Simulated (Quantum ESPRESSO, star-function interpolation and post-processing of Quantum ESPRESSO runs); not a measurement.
# Band filling, carrier mass and thermopower of degenerate n-type diamond

## Problem

A diamond device needs contacts and junctions with low resistance, and a degenerate n-type layer would help to make them. The energy to which electrons fill the conduction band enters the contact barrier and the optical absorption edge. The known donors in diamond are deep, so the free-electron density chosen here is a limiting case and not one that doping readily provides.

The conduction band has its minima on the lines from Γ to X, inside the zone. Each minimum is therefore a whole ellipsoidal valley, long along its line and narrow across it. The masses and the non-parabolicity below are computed with the PBE density functional; the starting structure came from the Crystallography Open Database.

| quantity | symbol | value | unit | origin |
| --- | --- | --- | --- | --- |
| temperature | $T$ | 300 | K | chosen condition |
| electron density | $n$ | 1.00×10²¹ | cm⁻³ | chosen condition |
| longitudinal mass of the conduction valley at the point 0.72 of the way from Γ to X | $m_l$ | 1.63 | m₀ | computed [1] |
| transverse mass (twofold) of the conduction valley at the point 0.72 of the way from Γ to X | $m_t$ | 0.289 | m₀ | computed [1] |
| number of equivalent valleys | $g$ | 6 | – | computed [1] |
| non-parabolicity α of E(1 + αE) = ħ²k²/2m, from the computed band at two small steps from the extremum, mean over the light directions, conduction valley (context) | $\alpha$ | 0.14 | 1/eV | computed [1] |

[1] Computed: Quantum ESPRESSO 7.5, DFT PBE, scalar-relativistic, plane waves, PseudoDojo norm-conserving pseudopotentials, table sr-pbe-0.4.1-standard.

Constants: $k_B$ = 8.6173×10⁻⁵ eV/K; $\hbar^2/2m_0$ = 3.81 eV Å².

Energies are counted from the conduction-band edge. The bands are taken as unchanged by doping, and the relaxation time $\tau$ as constant.

1. Find the Fermi energy at $T=0$ for parabolic valleys, and show how non-parabolicity alters it.
2. Find the chemical potential at the given temperature, and say what it means for the absorption edge.
3. Find the mass that governs conduction.
4. Find the thermopower.

## Filling six ellipsoids

Near its minimum a parabolic valley has

$$E=\frac{\hbar^2}{2}\left(\frac{k_l^2}{m_l}+\frac{k_{t1}^2+k_{t2}^2}{m_t}\right).$$

Stretching each axis by $k_i=\sqrt{m_i/m_d}\,\kappa_i$ turns the ellipsoid into a sphere. The volume, and with it the number of states, is preserved if $m_d^3=m_lm_t^2$:

$$m_d=(1.63\times0.289^2)^{1/3}\,m_0=0.514\,m_0 .$$

With two spins and $g$ valleys, $n=g\,k_F^3/3\pi^2$. Since $1\ \text{cm}^{-3}=10^{-24}\ \text{Å}^{-3}$,

$$k_F=\left(\frac{3\pi^2n}{g}\right)^{1/3}=\left(\frac{3\pi^2\times1.00\times10^{21}\times10^{-24}}{6}\right)^{1/3}\text{Å}^{-1}=0.1703\ \text{Å}^{-1}.$$

The parabolic Fermi energy is

$$E_0=\frac{\hbar^2k_F^2}{2m_d}=\frac{3.81\times0.1703^2}{0.514}\ \text{eV}=0.2150\ \text{eV}.$$

A real band bends away from the parabola. Kane's form, $E(1+\alpha E)=\hbar^2k^2/2m_d$, leaves $k_F$ untouched and gives

$$E_F=\frac{\sqrt{1+4\alpha E_0}-1}{2\alpha}\approx E_0(1-\alpha E_0).$$

Here $\alpha E_0$ is about 0.03, a small correction. The numbers below stay with the parabola, and the correction is taken up in the comparison.

## Chemical potential at 300 K

Let $D(E)$ be the density of states. The Sommerfeld expansion at fixed electron density gives

$$\mu=E_F-\frac{\pi^2}{6}(k_BT)^2\,\frac{D'(E_F)}{D(E_F)} .$$

For a parabola $D\propto E^{1/2}$, so $D'/D=1/(2E_0)$. The thermal energy is

$$k_BT=8.6173\times10^{-5}\times300\ \text{eV}=0.02585\ \text{eV},$$

well below $E_0$, as the expansion requires. Then

$$\mu_{\text{par}}=E_0-\frac{\pi^2}{12}\frac{(k_BT)^2}{E_0}=\left(0.2150-\frac{\pi^2}{12}\,\frac{0.02585^2}{0.2150}\right)\text{eV}=0.2124\ \text{eV}.$$

This is the band-filling part of the Burstein–Moss shift. The gap of diamond is indirect, and a phonon supplies the missing momentum. The hole can therefore stay at the valence-band top at Γ, and no valence-band dispersion has to be added, as it would be for a direct gap. The many-body narrowing of the gap must still be subtracted. At such a density it can be comparable with the filling, so the net movement of the edge can be much smaller than the filling alone.

## Conductivity mass

A field along a cubic axis meets some valleys along their heavy direction and others along a light one. At constant $\tau$ their conductivities add, so inverse masses are averaged:

$$m_c=\frac{3}{1/m_l+2/m_t}=\frac{3}{1/1.63+2/0.289}\,m_0=0.398\,m_0 .$$

This is smaller than $m_d$ because the light directions carry most of the current. It is a band-edge value. Differentiating Kane's form gives $\hbar k/v=m(1+2\alpha E)$, so the mass at the Fermi level is larger by the factor $1+2\alpha E_F$.

## Thermopower

Mott's formula, with $q=-e$ for electrons, reads

$$S=\frac{\pi^2}{3}\frac{k_B^2T}{q}\,\frac{d\ln\sigma(E)}{dE},\qquad \sigma(E)\propto\frac{k^3}{m(E)} .$$

For a parabola the logarithmic derivative is $3/(2E_0)$. With $k_B/e=86.173\ \mu\text{V/K}$,

$$S_{\text{par}}=-\frac{\pi^2}{2}\frac{k_B}{e}\frac{k_BT}{E_0}=-\frac{\pi^2}{2}\times86.173\times\frac{0.02585}{0.2150}\ \mu\text{V/K}=-51.1\ \mu\text{V/K}.$$

In Kane's band the derivative becomes, to first order in $\alpha$,

$$\frac{d\ln\sigma}{dE}\approx\frac{3}{2E_0}\left(1+\frac{2}{3}\alpha E_0\right).$$

At the same $k_F$ the flatter band makes $k^3$ rise faster with energy, which strengthens the thermopower. The mass growing with energy takes two thirds of this gain back.

## What the full band changes

The reference is a Boltzmann transport calculation over the full PBE bands, interpolated from a coarser mesh, again with rigid bands and constant $\tau$. It tests the ellipsoidal, parabolic model and leaves the functional and the scattering untested.

| quantity | by hand | reference | unit | hand value less reference |
| --- | --- | --- | --- | --- |
| chemical potential from the band edge, parabolic | 0.2124 | 0.2074 (a) | eV | +0.0050 (+2.4 %) |
| conductivity mass ne²τ/σ | 0.398 | 0.432 (a) | m₀ | −0.034 (−7.9 %) |
| thermopower, parabolic | −51.1 | −51.7 (a) | μV/K | +0.60 (+1.2 %) |

(a) Full calculation: star-function interpolation and post-processing of Quantum ESPRESSO runs, DFT PBE, scalar-relativistic, plane waves, PseudoDojo norm-conserving pseudopotentials, table sr-pbe-0.4.1-standard.

The parabolic chemical potential is too high by 0.0050 eV. Kane's correction lowers it by $\alpha E_0^2$, about 0.006 eV, which has the right sign and about the right size. The interpolation can itself shift the band edge by a few thousandths of an eV, so the agreement should not be read more finely.

The same cause acts more strongly on the conductivity mass, which the estimate puts 0.034 $m_0$ too low. The factor $1+2\alpha E_F$ raises it by about 6 %, or some 0.02 $m_0$, and so explains most of the difference. The remainder, roughly 0.01 $m_0$, is already present in the same full calculation at low electron density, so it comes mainly from a slightly heavier band edge in the interpolated bands and not from the filling.

For the thermopower, non-parabolicity adds about 2 % to the magnitude, while the reference is only about 1 % stronger than the estimate. Terms beyond Mott's formula are of relative order $(k_BT/E_0)^2$, also about 1 %, so nothing further can be read from this difference.

For real diamond the three results deserve unequal trust. The Fermi energy varies as $1/m_d$, so a mass error of 5 to 10 %, a rough allowance for this functional, changes it by about the same fraction. The conductivity mass carries such an error directly. The thermopower is much less certain. If $\tau\propto E^r$, the logarithmic derivative gains $r/E$ and $S$ scales as $r+3/2$. Acoustic-phonon scattering, with $r=-1/2$, would reduce the magnitude to about two thirds, while weakly screened ionised donors, with $r$ near $3/2$, would about double it. The computed thermopower therefore fixes the sign and the order of magnitude for a real sample, but not its value to a few per cent.

Measured cost of this study's runs, whether or not they are used above (Quantum ESPRESSO's pw.x, PBE, C, 2 atoms, cutoff 82 Ry), all on 4 MPI ranks of Arm Neoverse V2, shared host:

| run | k-mesh | dense mesh | wall time |
| --- | --- | --- | --- |
| cell relaxation | 8×8×8 | – | 3.1 s |
| SCF | 8×8×8 | – | 1.3 s |
| states at fixed density | 16×16×16 | 16×16×16 | 2.6 s |
| bands at fixed density | – | – | 2.7 s |

Each time is that of one step. Some steps read the files of earlier runs, which need not all be listed here.
